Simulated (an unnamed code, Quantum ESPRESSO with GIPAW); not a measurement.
# Solid-state NMR of CaBr2 by GIPAW

What would the 43Ca NMR spectrum of CaBr2 look like, and which site gives which line?

Calculated with Quantum ESPRESSO with GIPAW 8.0dev (patched build); DFT, PBEsol, plane-wave PAW (pslibrary 1.0.0 recipes), scalar-relativistic, GIPAW; a patched development version of the program.

Most raw output is cut from this account.

## 1. The structure

It takes space group Pnnm (No. 58, orthorhombic). The conventional cell has a = 6.584 Å, b = 6.871 Å, c = 4.342 Å, α = 90.00°, β = 90.00°, γ = 90.00°. Nearest to Br lie 3 Ca at 2.88 to 2.90 Å. Ca has 6 Br at 2.88 to 2.90 Å nearest. Farther neighbours and most contacts between anions are not listed.

The cell is an entry of the Crystallography Open Database; it need not be the form that is stable at ambient conditions.

This structure had its atoms relaxed beforehand (DFT, PBEsol, plane-wave PAW (pslibrary 1.0.0 recipes), Quantum ESPRESSO with GIPAW), starting from the database entry, since shieldings follow bond lengths closely.

## 2. The SCF step

The shielding is a linear response of the occupied states, which this run provides. It is converged far beyond what an energy needs, since the response uses the wavefunctions themselves. No empty states are asked for: the response is solved without them. The mesh has a spacing of 0.25 Å⁻¹ at most. The PAW files were made with ld1.x from the pslibrary 1.0.0 recipes, with GIPAW reconstruction switched on.

File run_scf.py:

```python
from ase import Atoms
from ase.calculators.espresso import Espresso, EspressoProfile

atoms = Atoms(
    ['Br', 'Br', 'Br', 'Br', 'Ca', 'Ca'],
    cell=[
        [6.58400000, 0.00000000, 0.00000000],
        [0.00000000, 6.87100000, 0.00000000],
        [0.00000000, 0.00000000, 4.34200000],
    ],
    scaled_positions=[
        [0.22314298, 0.82749110, 0.50000000],
        [0.77685702, 0.17250890, 0.50000000],
        [0.72314298, 0.67250890, -0.00000000],
        [0.27685702, 0.32749110, 0.00000000],
        [0.50000000, 0.50000000, 0.50000000],
        [0.00000000, 0.00000000, -0.00000000],
    ],
    pbc=True,
)
atoms.calc = Espresso(
    profile=EspressoProfile(command='mpirun -np 8 pw.x -nk 8', pseudo_dir='./'),
    pseudopotentials={
        'Br': 'Br.pbesol-dn-kjpaw_psl.1.0.0-gipaw.UPF',
        'Ca': 'Ca.pbesol-spn-kjpaw_psl.1.0.0-gipaw.UPF',
    },
    input_data={
        'control': {'calculation': 'scf', 'prefix': 'x', 'outdir': './tmp/'},
        'system': {'ecutwfc': 65, 'ecutrho': 390, 'nbnd': 44},
        'electrons': {'conv_thr': 1.0e-10, 'mixing_beta': 0.7, 'electron_maxstep': 100},
    },
    kpts=(4, 4, 6),
    koffset=(0, 0, 0),
)
print('energy', atoms.get_potential_energy(), 'eV')
```

ASE writes espresso.pwi from it and starts pw.x, whose log goes to espresso.pwo.

File espresso.pwi:

```
&CONTROL
   calculation      = 'scf'
   outdir           = './tmp/'
   prefix           = 'x'
   pseudo_dir       = './'
/
&SYSTEM
   nbnd             = 44
   ecutwfc          = 65
   ecutrho          = 390
   ntyp             = 2
   nat              = 6
   ibrav            = 0
/
&ELECTRONS
   electron_maxstep = 100
   conv_thr         = 1e-10
   mixing_beta      = 0.7
/
&IONS
/
&CELL
/
&FCP
/
&RISM
/
ATOMIC_SPECIES
Br 79.904 Br.pbesol-dn-kjpaw_psl.1.0.0-gipaw.UPF
Ca 40.078 Ca.pbesol-spn-kjpaw_psl.1.0.0-gipaw.UPF

K_POINTS automatic
4 4 6  0 0 0

CELL_PARAMETERS angstrom
6.58400000000000 0.00000000000000 0.00000000000000
0.00000000000000 6.87100000000000 0.00000000000000
0.00000000000000 0.00000000000000 4.34200000000000

ATOMIC_POSITIONS angstrom
Br 1.4691733803 5.6856913481 2.1710000000  
Br 5.1148266197 1.1853086519 2.1710000000  
Br 4.7611733803 4.6208086519 0.0000000000  
Br 1.8228266197 2.2501913481 0.0000000000  
Ca 3.2920000000 3.4355000000 2.1710000000  
Ca 0.0000000000 0.0000000000 0.0000000000
```

Launch:

```bash
$ python run_scf.py
```

It converged in 11 cycles to an estimated accuracy of 3e-12 Ry, on 36 irreducible k-points.

## 3. Magnetic response

A uniform field breaks periodicity, so gipaw.x applies it as a wave of small q and takes the limit. It solves for the first-order states, builds the induced current and gets the field at each nucleus by Biot–Savart; the PAW spheres add what the smooth waves miss near the nuclei. pawproj makes the reconstruction use the PAW data sets' own projectors.

File nmr.in:

```
&inputgipaw
  job = 'nmr'
  prefix = 'x'
  tmp_dir = './tmp/'
  restart_mode = 'from_scratch'
  verbosity = 'low'
  q_gipaw = 0.01
  spline_ps = .true.
  conv_threshold = 1.0d-11
  use_nmr_macroscopic_shape = .false.
  pawproj(1) = .true.
  pawproj(2) = .true.
/
```

Launch:

```bash
$ mpirun -np 8 gipaw.x -in nmr.in > nmr.out
```

The f-sum rule is met to 0.0018 of 59.3 (0.003 %). Converged shieldings require that this miss be small, but a small miss does not prove them. This build smooths some augmentation functions of the files as it reads them, which, it says, moves results; by how much was not measured here.

From the symmetric part of each tensor, with principal values σ11 ≤ σ22 ≤ σ33: σ_iso is their mean, the span is σ33 − σ11 and the skew 3(σ_iso − σ22)/span. (gipaw.x prints an anisotropy in another convention.)

| site | atom no. | atoms in cell | σ_iso (ppm) | span (ppm) | skew |
| --- | --- | --- | --- | --- | --- |
| Br | 1 | 4 | 2180 | 393 | 0.08 |
| Ca | 5 | 2 | 991 | 35 | -0.51 |

The macroscopic shape term is switched off. For a spherical sample the valence susceptibility of this run would add about 8 ppm to every site, a rough estimate, since the susceptibility converges slowly and lacks part of the PAW terms. Differences within the crystal don't depend on it, but shieldings of different compounds can't be compared to better than a few ppm without it.

In this run the largest span among the lighter atoms is that of Ca (site symmetry 2/m), with principal values 971, 997 and 1006 ppm.

How the isotropic values are made up (ppm). The core part is that of the free atom's core; bare is the current of the smooth valence states; the last two are what the PAW spheres add to the diamagnetic and the paramagnetic current:

| site | core | bare | reconstruction, dia | reconstruction, para |
| --- | --- | --- | --- | --- |
| Br | 2720.2 | 90.6 | 340.7 | -971.6 |
| Ca | 1264.0 | 75.8 | -3.5 | -345.2 |

## 4. Electric field gradients

43Ca and 81Br have a quadrupole moment, which couples to the field gradient and broadens the lines. The gradient is a property of the ground-state density and needs no response; it is taken from a second code that counts the whole PAW charge. C_Q = eQV_zz/h, with Q = -0.0408 barn for 43Ca, 0.2579 barn for 81Br.

This step: DFT, PBEsol, plane-wave PAW, default files (PAW set soft_2), scalar-relativistic, field gradients (unnamed code), on the same atoms.

File input.yaml:

```yaml
crystal:
  lattice:
    - [6.584, 0.0, 0.0]
    - [0.0, 6.871, 0.0]
    - [0.0, 0.0, 4.342]
  atoms:
    - { symbol: Br, position: [0.2231429846, 0.8274910998, 0.5] }
    - { symbol: Br, position: [0.7768570154, 0.1725089002, 0.5] }
    - { symbol: Br, position: [0.7231429846, 0.6725089002, 0.0] }
    - { symbol: Br, position: [0.2768570154, 0.3274910998, 0.0] }
    - { symbol: Ca, position: [0.5, 0.5, 0.5] }
    - { symbol: Ca, position: [0.0, 0.0, 0.0] }
kpoints:
  mp_grid: { grid: [4, 4, 6] }
scf:
  occupations: { method: fixed }
hamiltonian:
  xc: pbesol
  pseudopotentials: { kind: paw, frozen_core: stored }
output:
  forces: false
  stress: false
  efg: { quadrupole_moments_barn: { Br: 0.2579, Ca: -0.0408 } }
  write_density: true
  write_potential: true
  elf: true
  volumetric_format: npy
```

Launch:

```bash
$ dft run input.yaml --threads 8 --pin off --max-ram 20480MiB --backend cpu --events-out ev --progress --plain --runs-dir out
```

Elapsed: 2 s, on 8 threads; peak memory 0.65 GiB.

The coupling of 81Br on Br (spin 3/2, C_Q -69.38 MHz) is strong: ν_Q = 3C_Q/[2I(2I−1)] reaches 32 % of the Zeeman splitting at 9.4 T. Second-order theory fails there; such lines are recorded static at high field, or by NQR.

## 5. From shieldings to shifts

A shielding is counted from the bare nucleus and a shift from a reference compound, with the opposite sign. A fitted line does better than one reference, as its slope takes up part of the functional's error.

Shifts follow from reference lines fitted to measured solids with this functional and these files. 43Ca: δ = (1116 − σ) / 1.218, zero at aqueous Ca2+, fitted to 5 measured values, from CaCl2, CaCrO4, Ca(OH)2, CaSO4·2H2O and CaO, with a scatter of 6.0 ppm r.m.s., with σ taken with the shape term of a sphere (7.8 ppm here). Kinds of site that fitted badly were split off after the misses were seen, so the scatter is that of the points kept.

Covalently bonded atoms count as neighbours within 1.18 times the sum of their radii. Otherwise a cation's neighbours lie within 1.2 times its shortest bond (1.3 for large cations, each anion's radius taken off where they differ), and an anion's are the cations that count it.

| site | atom no. | atoms in cell | surroundings | bonds (Å) | δ_iso (ppm) | C_Q (MHz) | η_Q |
| --- | --- | --- | --- | --- | --- | --- | --- |
| Br | 1 | 4 | bound to Ca3 | 2.88 to 2.90 | - | -69.4 | 0.49 |
| Ca | 5 | 2 | CaBr6 | 2.88 to 2.90 | 96 | 0.68 | 0.04 |

Simulated spectrum, 43Ca fast MAS, 11.7 T (33.6 MHz), central transition to second order, lines broadened by 3 ppm; rigid lattice, with dipolar and J couplings and satellite transitions left out: a single narrow line at 95 ppm.

Simulated spectrum: 81Br static powder, 18.8 T (216.9 MHz), central transition to second order, lines broadened by 385 ppm; the axis counts ppm from the isotropic position of Br, as −Δσ; rigid lattice, with dipolar and J couplings and satellite transitions left out.

offset (ppm), intensity and a bar:
```
     8821       0.00 
     8080       0.00 
     7340       0.00 
     6600       0.09 ###
     5916       0.29 #########
     5176       0.33 ##########
     4435       0.37 ###########
     3752       0.44 #############
     3011       1.00 ##############################
     2271       0.62 ##################
     1587       0.52 ###############
      847       0.48 ###############
      106       0.56 #################
     -634       0.55 ################
    -1318       0.55 #################
    -2058       0.56 #################
    -2799       0.61 ##################
    -3482       0.68 ####################
    -4223       0.89 ###########################
    -4963       0.65 ####################
    -5647       0.56 #################
    -6387       0.50 ###############
    -7127       0.45 ##############
    -7868       0.44 #############
    -8551       0.41 ############
    -9292       0.38 ############
   -10032       0.37 ###########
   -10716       0.35 ##########
   -11456       0.33 ##########
   -12197       0.32 ##########
   -12880       0.07 ##
   -13621       0.00 
   -14361       0.00 
   -15045       0.00
```

Most prominent maxima (ppm: height): 3011: 1.00, -4223: 0.89.

## 6. What the settings change

Each row names what was changed: another functional shows how far the paramagnetic term hangs on the exchange-correlation form.

Changes of σ_iso (ppm) against the run above (PBEsol, cutoffs 65 and 390 Ry, mesh 4×4×6).

| run | f-sum miss | Br | Ca |
| --- | --- | --- | --- |
| LDA | 0.0023 | -74.3 | -24.5 |

## 7. What came out

```json
{
  "43Ca shift": "96 ppm",
  "43Ca size of C_Q": "0.68 MHz",
  "81Br shielding without shape term": "2180 ppm",
  "81Br size of C_Q": "69.38 MHz"
}
```

What this shows: 43Ca has one site (CaBr6), with isotropic shift 96 ppm and C_Q 0.68 MHz. A finer mesh and a higher cutoff were not carried through on these files. The largest change with the functional is 74.3 ppm in absolute shielding; part of that drops out once each functional has its own reference line. This build of gipaw.x prints that it is not audited and that its numbers are no references by themselves. It also reports spline_ps as false although the input sets it; why was not traced. The field gradients use PAW files made for PBE.

[Logs are printed without paths, hosts, clocks, repeated set-up lines and the standing remarks that a program may print on its own settings, such as how far it seeks lower states.]

[Hosts, paths, dates, database ids (printed as entryN), source tags and the programs' standing remarks are cut or masked in the printed files.]

[Where no reference line passes its bar on scatter, no shift is given, so a measured shift of this compound may stand uncompared.]
